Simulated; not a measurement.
# The substitutional impurity Sc_Zr in ZrO2 (P2_1/c) at charge +1

How does the lattice of ZrO2 (P2_1/c) respond to Sc_Zr at charge +1, and which states lie at the filling edge? The model is a cell of 96 host atoms with 1 Zr taken out and 1 Sc put in.

Method: plane-wave PAW DFT, r2SCAN; relaxation and single points of a defect supercell at fixed charge in a uniform background.

## 1. The structure

The cell holds 96 atoms: 31 Zr, 64 O and 1 Sc. Its edges and angles: a = 10.304 Å, b = 10.454 Å, c = 10.658 Å, α = 90.0°, β = 99.4°, γ = 90.0°. It derives from ZrO2 (space group P2_1/c). Nearest the centre at fractional (0.638, 0.521, 0.605): Sc88 at 0.00 Å, O90 at 2.05 Å, O24 at 2.07 Å, O68 at 2.15 Å, O77 at 2.16 Å, O91 at 2.17 Å, O93 at 2.26 Å, O58 at 2.27 Å. The cell carries charge +1.

Screening for the image-charge correction: ε∞ = principal values (4.99, 5.46, 5.48), ε0 = principal values (17.55, 22.75, 24.92), computed on the host (DFPT, PBEsol, on the r2SCAN cell), and a cell off the functional's own equilibrium shifts the ionic part.

The cell's shortest repeat is 10.3 Å.

Spin is on, and the cell's moment is fixed at 2 μB.

## 2. Relaxation, r2SCAN

Each atom starts 0.05 Å or so off its site in a random direction. Forces are taken at one point at (¼, ¼, ¼). The cell holds 1 electron fewer than the neutral one, with a uniform background that keeps it neutral on the whole. The moment is locked at 2 μB to get this spin state; other moments, where tried, are runs of their own.

Input file qp1_M2.relax/input.yaml:

```yaml
crystal:
  lattice:
    - [10.30448712, 0.0, 0.00352834]
    - [0.0, 10.45403705, 0.0]
    - [-1.74354127, 0.0, 10.51483505]
  atoms:
    - { symbol: Zr, position: [0.36192815, 0.47894413, 0.39512011] }
    - { symbol: Zr, position: [0.36192815, 0.27105587, 0.14512011] }
[... 7 atom lines left out ...]
    - { symbol: O, position: [0.22480158, 0.37131398, 0.48895345] }
    - { symbol: O, position: [0.4653976, 0.33315554, 0.32798761] }
[... 1 atom line left out ...]
    - { symbol: Zr, position: [0.36192815, 0.47894413, 0.89512011] }
    - { symbol: Zr, position: [0.36192815, 0.27105587, 0.64512011] }
[... 8 atom lines left out ...]
    - { symbol: O, position: [0.4653976, 0.33315554, 0.82798761] }
    - { symbol: O, position: [0.4653976, 0.41684446, 0.57798761] }
[... 4 atom lines left out ...]
    - { symbol: O, position: [0.0346024, 0.58315554, 0.42201239] }
[... 3 atom lines left out ...]
    - { symbol: O, position: [0.27519842, 0.62131398, 0.26104655] }
[... 1 atom line left out ...]
    - { symbol: O, position: [0.4653976, 0.83315554, 0.32798761] }
[... 2 atom lines left out ...]
    - { symbol: Zr, position: [0.36192815, 0.77105587, 0.64512011] }
[... 2 atom lines left out ...]
    - { symbol: O, position: [0.0346024, 0.58315554, 0.92201239] }
    - { symbol: O, position: [0.0346024, 0.66684446, 0.67201239] }
    - { symbol: O, position: [0.27519842, 0.62868602, 0.51104655] }
[... 1 atom line left out ...]
    - { symbol: O, position: [0.27519842, 0.62131398, 0.76104655] }
[... 1 atom line left out ...]
    - { symbol: O, position: [0.4653976, 0.83315554, 0.82798761] }
    - { symbol: O, position: [0.4653976, 0.91684446, 0.57798761] }
    - { symbol: Zr, position: [0.86192815, 0.47894413, 0.39512011] }
[... 1 atom line left out ...]
    - { symbol: Zr, position: [0.63807185, 0.22894413, 0.35487989] }
[... 4 atom lines left out ...]
    - { symbol: O, position: [0.72480158, 0.37868602, 0.23895345] }
[... 1 atom line left out ...]
    - { symbol: O, position: [0.72480158, 0.37131398, 0.48895345] }
[... 2 atom lines left out ...]
    - { symbol: Zr, position: [0.86192815, 0.47894413, 0.89512011] }
    - { symbol: Zr, position: [0.86192815, 0.27105587, 0.64512011] }
    - { symbol: Zr, position: [0.63807185, 0.22894413, 0.85487989] }
[... 2 atom lines left out ...]
    - { symbol: O, position: [0.5346024, 0.16684446, 0.67201239] }
    - { symbol: O, position: [0.77519842, 0.12868602, 0.51104655] }
    - { symbol: O, position: [0.72480158, 0.37868602, 0.73895345] }
    - { symbol: O, position: [0.77519842, 0.12131398, 0.76104655] }
    - { symbol: O, position: [0.72480158, 0.37131398, 0.98895345] }
    - { symbol: O, position: [0.9653976, 0.33315554, 0.82798761] }
    - { symbol: O, position: [0.9653976, 0.41684446, 0.57798761] }
[... 2 atom lines left out ...]
    - { symbol: Zr, position: [0.63807185, 0.72894413, 0.35487989] }
[... 1 atom line left out ...]
    - { symbol: O, position: [0.5346024, 0.58315554, 0.42201239] }
    - { symbol: O, position: [0.5346024, 0.66684446, 0.17201239] }
    - { symbol: O, position: [0.77519842, 0.62868602, 0.01104655] }
[... 1 atom line left out ...]
    - { symbol: O, position: [0.77519842, 0.62131398, 0.26104655] }
    - { symbol: O, position: [0.72480158, 0.87131398, 0.48895345] }
[... 3 atom lines left out ...]
    - { symbol: Zr, position: [0.86192815, 0.77105587, 0.64512011] }
    - { symbol: Zr, position: [0.63807185, 0.72894413, 0.85487989] }
    - { symbol: Sc, position: [0.63807185, 0.52105587, 0.60487989] }
    - { symbol: O, position: [0.5346024, 0.58315554, 0.92201239] }
    - { symbol: O, position: [0.5346024, 0.66684446, 0.67201239] }
    - { symbol: O, position: [0.77519842, 0.62868602, 0.51104655] }
    - { symbol: O, position: [0.72480158, 0.87868602, 0.73895345] }
    - { symbol: O, position: [0.77519842, 0.62131398, 0.76104655] }
[... 2 atom lines left out ...]
    - { symbol: O, position: [0.9653976, 0.91684446, 0.57798761] }
  host:
    repeats: [2, 2, 2]
    atoms:
      - { symbol: Zr, position: [0.7238563, 0.95788826, 0.79024022] }
      - { symbol: Zr, position: [0.7238563, 0.54211174, 0.29024022] }
      # ... 10 more atoms of the perfect host
total_charge: 1
basis:
  ecutwfc: 500
  xc_grid: 2
hamiltonian:
  xc: r2scan
  pseudopotentials: { kind: paw, paw: { folder: soft_1 } }
kpoints:
  mp_grid: { grid: [1, 1, 1], shift: [0.25, 0.25, 0.25] }
magnetization:
  spin_polarized: true
  initial_magnetization: 2
  spin_locking: { lock_magnetization: hard }
scf:
  occupations: { method: fixed }
  max_iter: 60
output:
  forces: true
  charged_corrections:
    epsilon: [[5.41, 0.0, 0.17], [0.0, 5.46, 0.0], [0.17, 0.0, 5.06]]
    static_epsilon: [[24.57, 0.0, 1.56], [0.0, 22.75, 0.0], [1.56, 0.0, 17.9]]
    defect_position: [0.638072, 0.521056, 0.60488]
relax:
  f_tol: 0.02
  max_steps: 80
  random_displacement: { amplitude: 0.05, seed: 7280 }
checkpoint:
  write: "../qp1_M2.relax.run"
  compress: false
  write_wavefunctions: true
  write_every: 100000
```

Command:

```sh
$ dft run input.yaml --threads 8 --pin off --max-ram 15073MiB --backend cpu --events-out ev --progress --plain --runs-dir out
```

Numbers of over 12 decimals in the logs are rounded to 6 here.

Log:

```text
[... repeated set-up lines and file paths are left out, and long positions are rounded to six places ...]
Warning: This run holds its total moment fixed (magnetization.spin_locking.lock_magnetization: hard) and mixes its density by anderson or broyden (scf.mixing.algorithm, typed or taken by auto). [...]
Engine: dft, aarch64-unknown-linux-gnu
Pseudopotentials: kind: paw
Pseudopotential: Zr, paw, valence charge 12, recommended cutoff 500 eV (meta_gga), soft_1/Zr.paw
Pseudopotential: O, paw, valence charge 6, recommended cutoff 500 eV (meta_gga), soft_1/O.paw
Pseudopotential: Sc, paw, valence charge 11, recommended cutoff 500 eV (meta_gga), soft_1/Sc.paw
Functional definition: r2SCAN
  parameter k0 = 0.174
  parameter k1 = 0.065
  parameter a1 = 4.9479
  exchange = r2scan_x(k0 = k0, k1 = k1, a1 = a1)
  correlation = r2scan_c
Crystal: 96 atoms, lattice volume = 1132.759 Å³
Basis set: ecut = 500 eV, 28759 PW (Γ), exchange–correlation on 160×160×160 points (8 copies of the dense FFT grid, shifted against one another)
Bands: 480, of which v1, the nominal top of the filled ones, is band 383 counted from 1 (382 counted from 0)
Symmetry: 1 space group operations
k-points: 1
Non-local potential: Zr, projectors of the file, l = 0: 3, l = 1: 2, l = 2: 2, l = 3: 1
Non-local potential: O, projectors of the file, l = 0: 2, l = 1: 2, l = 2: 1
Non-local potential: Sc, projectors of the file, l = 0: 3, l = 1: 2, l = 2: 3, l = 3: 1
PAW form: soft (Blöchl's): semilocal exchange-correlation on the pseudo side does not see the compensation charge
PAW frozen core: Zr, regenerated for the run's functional (the file was generated under x = pbe(κ = 0.804, μ = 0.219515), c = pbe(β = 0.066725))
PAW frozen core: O, regenerated for the run's functional (the file was generated under x = pbe(κ = 0.804, μ = 0.219515), c = pbe(β = 0.066725))
PAW frozen core: Sc, regenerated for the run's functional (the file was generated under x = pbe(κ = 0.804, μ = 0.219515), c = pbe(β = 0.066725))
PAW one-centre angular grid: Zr, 590 points (default); XC on 160 Gauss nodes
PAW one-centre angular grid: O, 302 points (default); XC on 160 Gauss nodes
PAW one-centre angular grid: Sc, 590 points (default); XC on 224 Gauss nodes
Initial density: superposition of atomic densities (chi_scale 0.1, normalization cell, long waves kept (reshape's long-wave potential 0.11 eV rms))
Starting moments: Σ|m| = 2 μB on 96 of 96 sites
Initial wavefunctions: pseudopotential atomic-orbital guess
Functional: x = r2scan, c = r2scan; τ floored in thin density (d = 2e-4 eV/Å³)
SCF iter   1: F=—  HF=-168771.690909 eV  |F-HF|=—  |Δ(HF+E_count)|=         —  Δρ=3.23e-2 (↑3.18e-2 ↓3.23e-2)  dr2=4.62e1  dr2_τ=2.10e0  dr2_m=2.22e-1  M=2.000 μB ∫|m|=2.113 μB  β_m=1.20  ethr=3.10e-3  ⟨swp⟩=5.0  Hψ=2636  notcnv=0  defer=186
preconditioner: auto → Resta (q_TF=auto, 2.556 Å⁻¹)  ε∞=3.7  [insulator: Δε(μ)=0.137 eV  Ē_g=17.788 eV  n_scr=316 (ndim 8)  ℏωp=29.2 eV  f_vac=0.000  ε∞_Penn≈3.7]
spin=Collinear: Resta preconditioning applied to the charge; magnetization (m = ρ↑ − ρ↓) channel mixes plain (no charge-response kernel on spin).
SCF iter   2: F=—  HF=-168771.226336 eV  |F-HF|=—  |Δ(HF+E_count)|=   4.65e-1  Δρ=2.18e-2 (↑2.18e-2 ↓2.16e-2)  dr2=1.93e1  dr2_τ=2.80e-1  dr2_m=8.09e-3  M=2.000 μB ∫|m|=2.443 μB  β_m=1.20  ethr=3.10e-3  ⟨swp⟩=2.5  Hψ=1500  notcnv=0  defer=185  κ⁻¹=1.0e0(r=1)
SCF iter   3: F=—  HF=-168774.164167 eV  |F-HF|=—  |Δ(HF+E_count)|=    2.94e0  Δρ=1.33e-2 (↑1.31e-2 ↓1.33e-2)  dr2=6.07e0  dr2_τ=8.73e-2  dr2_m=2.03e-3  M=2.000 μB ∫|m|=2.566 μB  β_m=1.20  ethr=2.52e-3  ⟨swp⟩=3.0  Hψ=1293  notcnv=0  defer=189  κ⁻¹=1.2e-1(r=2)
SCF iter   4: F=—  HF=-168774.765058 eV  |F-HF|=—  |Δ(HF+E_count)|=   6.01e-1  Δρ=5.94e-3 (↑5.57e-3 ↓5.94e-3)  dr2=1.13e0  dr2_τ=2.13e-2  dr2_m=1.89e-2  M=2.000 μB ∫|m|=2.609 μB  β_m=1.20  ethr=7.92e-4  ⟨swp⟩=2.5  Hψ=1234  notcnv=0  defer=189  κ⁻¹=4.1e-2(r=3)
SCF iter   5: F=—  HF=-168774.780785 eV  |F-HF|=—  |Δ(HF+E_count)|=   1.57e-2  Δρ=2.27e-3 (↑2.27e-3 ↓2.19e-3)  dr2=1.89e-1  dr2_τ=4.05e-3  dr2_m=1.02e-3  M=2.000 μB ∫|m|=2.612 μB  β_m=1.20  ethr=1.48e-4  ⟨swp⟩=2.5  Hψ=1318  notcnv=0  defer=190  κ⁻¹=1.4e-2(r=4)
SCF iter   6: F=—  HF=-168774.803734 eV  |F-HF|=—  |Δ(HF+E_count)|=   2.29e-2  Δρ=1.74e-3 (↑1.35e-3 ↓1.74e-3)  dr2=7.32e-2  dr2_τ=1.60e-3  dr2_m=3.11e-3  M=2.000 μB ∫|m|=2.610 μB  β_m=1.20  ethr=2.46e-5  ⟨swp⟩=2.5  Hψ=1108  notcnv=0  defer=190  κ⁻¹=1.2e-3(r=5)
SCF iter   7: F=—  HF=-168774.815424 eV  |F-HF|=—  |Δ(HF+E_count)|=   1.17e-2  Δρ=1.08e-3 (↑9.67e-4 ↓1.08e-3)  dr2=2.85e-2  dr2_τ=6.71e-4  dr2_m=8.17e-4  M=2.000 μB ∫|m|=2.606 μB  β_m=1.20  ethr=9.55e-6  ⟨swp⟩=2.0  Hψ=1206  notcnv=0  defer=190  κ⁻¹=6.0e-4(r=6)
SCF iter   8: F=—  HF=-168774.827157 eV  |F-HF|=—  |Δ(HF+E_count)|=   1.17e-2  Δρ=4.08e-4 (↑3.75e-4 ↓4.08e-4)  dr2=4.61e-3  dr2_τ=1.05e-4  dr2_m=1.01e-4  M=2.000 μB ∫|m|=2.602 μB  β_m=1.20  ethr=3.73e-6  ⟨swp⟩=2.5  Hψ=1345  notcnv=0  defer=190  κ⁻¹=2.1e-4(r=7)
SCF iter   9: F=—  HF=-168774.826994 eV  |F-HF|=—  |Δ(HF+E_count)|=   1.63e-4  Δρ=2.07e-4 (↑1.72e-4 ↓2.07e-4)  dr2=1.07e-3  dr2_τ=2.65e-5  dr2_m=4.17e-5  M=2.000 μB ∫|m|=2.600 μB  β_m=1.20  ethr=6.02e-7  ⟨swp⟩=2.0  Hψ=1460  notcnv=0  defer=190  κ⁻¹=4.4e-5(r=8)
SCF iter  10: F=—  HF=-168774.827209 eV  |F-HF|=—  |Δ(HF+E_count)|=   2.15e-4  Δρ=1.33e-4 (↑1.21e-4 ↓1.33e-4)  dr2=4.25e-4  dr2_τ=1.25e-5  dr2_m=1.23e-5  M=2.000 μB ∫|m|=2.599 μB  β_m=1.20  ethr=1.40e-7  ⟨swp⟩=2.0  Hψ=1006  notcnv=0  defer=190  κ⁻¹=3.8e-5(r=8)
SCF iter  11: F=—  HF=-168774.827381 eV  |F-HF|=—  |Δ(HF+E_count)|=   1.72e-4  Δρ=7.87e-5 (↑6.55e-5 ↓7.87e-5)  dr2=1.43e-4  dr2_τ=4.07e-6  dr2_m=4.36e-6  M=2.000 μB ∫|m|=2.599 μB  β_m=1.20  ethr=5.55e-8  ⟨swp⟩=2.5  Hψ=1480  notcnv=0  defer=190  κ⁻¹=1.9e-5(r=8)
SCF iter  12: F=—  HF=-168774.827454 eV  |F-HF|=—  |Δ(HF+E_count)|=   7.26e-5  Δρ=4.20e-5 (↑2.86e-5 ↓4.20e-5)  dr2=3.46e-5  dr2_τ=1.09e-6  dr2_m=2.96e-6  M=2.000 μB ∫|m|=2.598 μB  β_m=1.20  ethr=1.87e-8  ⟨swp⟩=2.5  Hψ=1356  notcnv=0  defer=190  κ⁻¹=3.0e-5(r=8)
SCF iter  13: F=—  HF=-168774.827468 eV  |F-HF|=—  |Δ(HF+E_count)|=   1.38e-5  Δρ=1.56e-5 (↑1.48e-5 ↓1.56e-5)  dr2=6.72e-6  dr2_τ=1.65e-7  dr2_m=1.01e-7  M=2.000 μB ∫|m|=2.598 μB  β_m=1.20  ethr=1.31e-9  ⟨swp⟩=3.0  Hψ=2500  notcnv=0  κ⁻¹=2.7e-5(r=8)
SCF iter  14: F=—  HF=-168774.827470 eV  |F-HF|=—  |Δ(HF+E_count)|=   2.61e-6  Δρ=9.73e-6 (↑8.02e-6 ↓9.73e-6)  dr2=2.39e-6  dr2_τ=5.64e-8  dr2_m=9.29e-8  M=2.000 μB ∫|m|=2.598 μB  β_m=1.20  ethr=8.77e-10  ⟨swp⟩=3.0  Hψ=1978  notcnv=0  κ⁻¹=2.6e-5(r=8)
[...]
SCF iter   1: F=—  HF=-168776.860557 eV  |F-HF|=—  |Δ(HF+E_count)|=         —  Δρ=8.88e-5 (↑3.05e-5 ↓8.88e-5)  dr2=1.47e-4  dr2_τ=1.19e-4  dr2_m=1.71e-5  M=2.000 μB ∫|m|=2.637 μB  β_m=1.20  ethr=4.53e-8  ⟨swp⟩=4.0  Hψ=2068  notcnv=0  defer=190
SCF iter   2: F=—  HF=-168776.860650 eV  |F-HF|=—  |Δ(HF+E_count)|=   9.36e-5  Δρ=2.90e-5 (↑2.90e-5 ↓2.32e-5)  dr2=2.28e-5  dr2_τ=6.39e-7  dr2_m=5.72e-7  M=2.000 μB ∫|m|=2.636 μB  β_m=1.20  ethr=1.92e-8  ⟨swp⟩=2.0  Hψ=1790  notcnv=0  defer=182  κ⁻¹=1.0e0(r=1)
SCF iter   3: F=—  HF=-168776.858844 eV  |F-HF|=—  |Δ(HF+E_count)|=   1.81e-3  Δρ=2.46e-5 (↑1.72e-5 ↓2.46e-5)  dr2=9.59e-6  dr2_τ=3.38e-7  dr2_m=9.75e-7  M=2.000 μB ∫|m|=2.636 μB  β_m=1.20  ethr=2.98e-9  ⟨swp⟩=2.0  Hψ=1064  notcnv=0  defer=182  κ⁻¹=7.9e-2(r=2)
SCF iter   4: F=—  HF=-168776.858845 eV  |F-HF|=—  |Δ(HF+E_count)|=   9.57e-7  Δρ=1.28e-5 (↑1.26e-5 ↓1.28e-5)  dr2=3.61e-6  dr2_τ=8.94e-8  dr2_m=4.13e-9  M=2.000 μB ∫|m|=2.636 μB  β_m=1.20  ethr=1.25e-9  ⟨swp⟩=2.0  Hψ=1212  notcnv=0  defer=182  κ⁻¹=7.5e-3(r=3)
SCF iter   5: F=—  HF=-168776.858846 eV  |F-HF|=—  |Δ(HF+E_count)|=   8.08e-7  Δρ=9.92e-6 (↑5.89e-6 ↓9.92e-6)  dr2=2.05e-6  dr2_τ=4.23e-8  dr2_m=1.70e-7  M=2.000 μB ∫|m|=2.637 μB  β_m=1.20  ethr=4.71e-10  ⟨swp⟩=2.0  Hψ=1480  notcnv=0  defer=182  κ⁻¹=1.1e-3(r=4)
SCF iter   6: F=—  HF=-168776.858846 eV  |F-HF|=—  |Δ(HF+E_count)|=   2.13e-7  Δρ=1.87e-6 (↑1.73e-6 ↓1.87e-6)  dr2=1.14e-7  dr2_τ=2.27e-9  dr2_m=1.65e-9  M=2.000 μB ∫|m|=2.636 μB  β_m=1.20  ethr=2.68e-10  ⟨swp⟩=2.0  Hψ=1480  notcnv=0  defer=182  κ⁻¹=1.9e-4(r=5)
SCF iter   7: F=-168776.858846 eV  HF=-168776.858846 eV  |F-HF|=3.23e-9  |Δ(HF+E_count)|=   3.35e-8  Δρ=1.05e-6 (↑9.80e-7 ↓1.05e-6)  dr2=3.48e-8  dr2_τ=6.22e-10  dr2_m=2.75e-10  M=2.000 μB ∫|m|=2.636 μB  ethr=1.31e-11  ⟨swp⟩=3.0  Hψ=2500  notcnv=0
SCF 7 converged in 7 iterations: F = -168776.858846 eV  dr2 = 3.48e-8
relax step   7: F+E_penalty+E_count = -168776.85884608 eV  Δ(F+E_penalty+E_count) = -7.023e-5 eV  max|allowed force component| = 9.173e-3 eV/Å  Δτ_max = 0.0013 Å  (7 SCF iters, accepted)
NSCF: frozen V_eff on 1 k-points
the band table was solved once a step of the walk had ended and its energy, with any forces and stress, was formed, with the checks that follow a solve (4010 applications of the Hamiltonian). They found nothing against the state; [...]
iter 1 solved again at ethr=4.55e-12 eV; its pass at ethr=3.10e-3 eV (dr2=3.48e-8 eV) is discarded
SCF iter   1: F=—  HF=-168776.858846 eV  |F-HF|=—  |Δ(HF+E_count)|=         —  Δρ=1.05e-6 (↑9.80e-7 ↓1.05e-6)  dr2=3.48e-8  dr2_τ=6.22e-10  dr2_m=2.74e-10  M=2.000 μB ∫|m|=2.636 μB  β_m=1.20  ethr=4.55e-12  ⟨swp⟩=2.0  Hψ=3408  notcnv=0
SCF iter   2: F=-168776.858846 eV  HF=-168776.858846 eV  |F-HF|=4.48e-9  |Δ(HF+E_count)|=   3.96e-9  Δρ=7.35e-7 (↑7.35e-7 ↓7.35e-7)  dr2=1.85e-8  dr2_τ=3.17e-10  dr2_m=3.60e-11  M=2.000 μB ∫|m|=2.636 μB  ethr=4.55e-12  ⟨swp⟩=2.0  Hψ=1734  notcnv=0
SCF 8 converged in 2 iterations: F = -168776.858846 eV  dr2 = 1.85e-8
NSCF: frozen V_eff on 1 k-points
the band table was solved once a step of the walk had ended and its energy, with any forces and stress, was formed, with the checks that follow a solve (2704 applications of the Hamiltonian). They found nothing against the state; [...]
SCF converged after 2 iterations
Stability not checked: this state was not tested for a lower state beside it, because the mixer in use, unlike msr1, does not test its closes by its own steps (another_mixer; see scf.mixing.algorithm and scf.lower_state_search)
Magnetization: 2.0000 μB (384.0000 up, 382.0000 down)
Absolute magnetization: 2.6365 μB (∫|ρ↑−ρ↓|, with the PAW one-centre terms)
Spin contamination: 0.0082 ħ² per cell (⟨S²⟩ above its minimum at these occupations)
Per-site moments (μB) at R_I (Å): [(-0.00484048, 0.844561), (-0.00239669, 0.848314), (-0.00334878, 0.851597), [... 93 left out ...]
Free energy (F): -168776.858846 eV
Harris-Foulkes:  -168776.858846 eV  (|F-HF|=4.48e-9)
Internal energy: -168776.858846 eV  (E = F + TS)
E sigma→0 (E₀):  -168776.858846 eV
Fermi energy:    9.714335 (↑ 9.688997, ↓ 9.714335) eV
--- Per-component energies (eV) ---
  E_band       = -3752.012223
  E_kinetic    = 20901.828935
  E_local      = -40095.045327  (includes V_loc(G=0)·N_el)
  E_nonlocal   = 5659.885292
  E_hartree    = 13988.739460
  E_xc         = -9306.217626
  E_vxc        = -13008.609703  (∫ρ·V_xc dr)
  E_paw        = -103930.871313  (= ΣΔE_a)
  E_vpaw       = -5984.047393  (= ΣTr[D̂ρ^β])
  E_aug_tail   = 0.017041  (compensation charges beyond the density's cutoff)
  E_vtau       = 796.479081  (kinetic-family band-sum trace: ∫τ·v_τ [+ j·A + Jᵃ·Aᵃ] dr)
  E_ewald      = -55987.805587
  E_core_change = -7.389720  (= ΣΔE_core)
  E_smearing   = -0.000000  (= −TS)
  E_closure    = -0.000000  (closes the sum)
  E_deformation_potential = 20.038663  (in the stress; not in F)
  Σ components = -168776.858846   (vs F -168776.858846, Δ=0.00e0)
--- Forces (eV/Å), atoms counted from 1 ---
  atom   1  Zr     0.00480948     0.00193308    -0.00044889
  atom   2  Zr     0.00221367    -0.00139839     0.00051855
  [... 21 atoms left out ...]
  atom  24  O      0.00050948     0.00281754     0.00003583
  [... 33 atoms left out ...]
  atom  58  O      0.00074232    -0.00021089     0.00184474
  [... 9 atoms left out ...]
  atom  68  O      0.00134829    -0.00069827    -0.00183006
  [... 8 atoms left out ...]
  atom  77  O      0.00072998    -0.00010640     0.00067932
  [... 9 atoms left out ...]
  atom  87  Zr     0.00138228     0.00464495     0.00559840
  atom  88  Sc    -0.00429483     0.00054386    -0.00138628
  [... 1 atom left out ...]
  atom  90  O      0.00380814    -0.00679262    -0.00299552
  atom  91  O      0.00015036    -0.00127261    -0.00067546
  [... 1 atom left out ...]
  atom  93  O     -0.00041233    -0.00005658    -0.00214593
  [... 3 atoms left out ...]
  max |Σ_I F_I| component: 4.54e-3 eV/Å
--- Charged-cell corrections in eV (Makov–Payne, q = +1.000 e, ε = [[24.570, 0.000, 1.560], [0.000, 22.750, 0.000], [1.560, 0.000, 17.900]]) ---
  F (periodic)     = -168776.858846  (uncorrected; the corrections below are reported, never added to it)
  E_corr1          = +0.090423  (monopole, q²α_M/2ε̄L, of the cell on which ε is isotropic)
  F Makov-Payne    = -168776.768423  (F + E_corr1; no measured alignment; for a localised charge, not one spread in a band: unchecked)
  no potential alignment in this run, which stands beside a crystal: run the host's input off dft write-host-input, and read the two finished runs by dft place-levels (neither reads a slab, a wire or a sheet, whose cell leaves a vacuum)
--- Band table (eV) ---
  k-point 0 ↑: bands = ["-39.2138", "-39.1075", "-39.0958", "-39.0925", [... 472 left out ...] "17.3183", "17.3414", "17.3991", "17.4378"]
  k-point 0 ↓: bands = ["-39.2242", "-39.1126", "-39.1009", "-39.0977", [... 472 left out ...] "17.3249", "17.3482", "17.4051", "17.4432"]
--- Relaxed structure (7 steps of the walk, 7 accepted, 0 SCFs on fresh bases) ---
  F+E_penalty+E_count = -168776.85884608 eV   max|allowed force component| = 9.173e-3 eV/Å
  atoms:
    - { symbol: Zr, position: [0.363206, 0.480414, 0.396318] }
    - { symbol: Zr, position: [0.361780, 0.271079, 0.145068] }
    [... 21 atoms left out ...]
    - { symbol: O, position: [0.465907, 0.414775, 0.576788] }
    [... 33 atoms left out ...]
    - { symbol: O, position: [0.726822, 0.370084, 0.488951] }
    [... 9 atoms left out ...]
    - { symbol: O, position: [0.726680, 0.377902, 0.741010] }
    [... 8 atoms left out ...]
    - { symbol: O, position: [0.532586, 0.586358, 0.421868] }
    [... 9 atoms left out ...]
    - { symbol: Zr, position: [0.638992, 0.728537, 0.853309] }
    - { symbol: Sc, position: [0.638827, 0.519160, 0.602940] }
    [... 1 atom left out ...]
    - { symbol: O, position: [0.533241, 0.665374, 0.673006] }
    - { symbol: O, position: [0.776819, 0.629380, 0.508885] }
    [... 1 atom left out ...]
    - { symbol: O, position: [0.777624, 0.624066, 0.762384] }
    [... 3 atoms left out ...]
```

The job ended after 6.5 min (8 threads of Arm Neoverse V2, shared host; peak memory 7.8 GiB; 51 min of CPU time).

(Part 1 of 2 ends here.)

[Logs are printed without paths, hosts, clocks, repeated set-up lines and the standing remarks that a program may print on its own settings, such as how far it seeks lower states.]

[Hosts, paths, dates, database ids (printed as entryN), source tags and the programs' standing remarks are cut or masked in the printed files.]

[A defect's name tells the site on which it was built; relaxed atoms can leave that site.]

[For some hosts the program warned that the k-mesh of the response run may be too coarse for force constants and the static dielectric constant; such warnings are not shown here.]
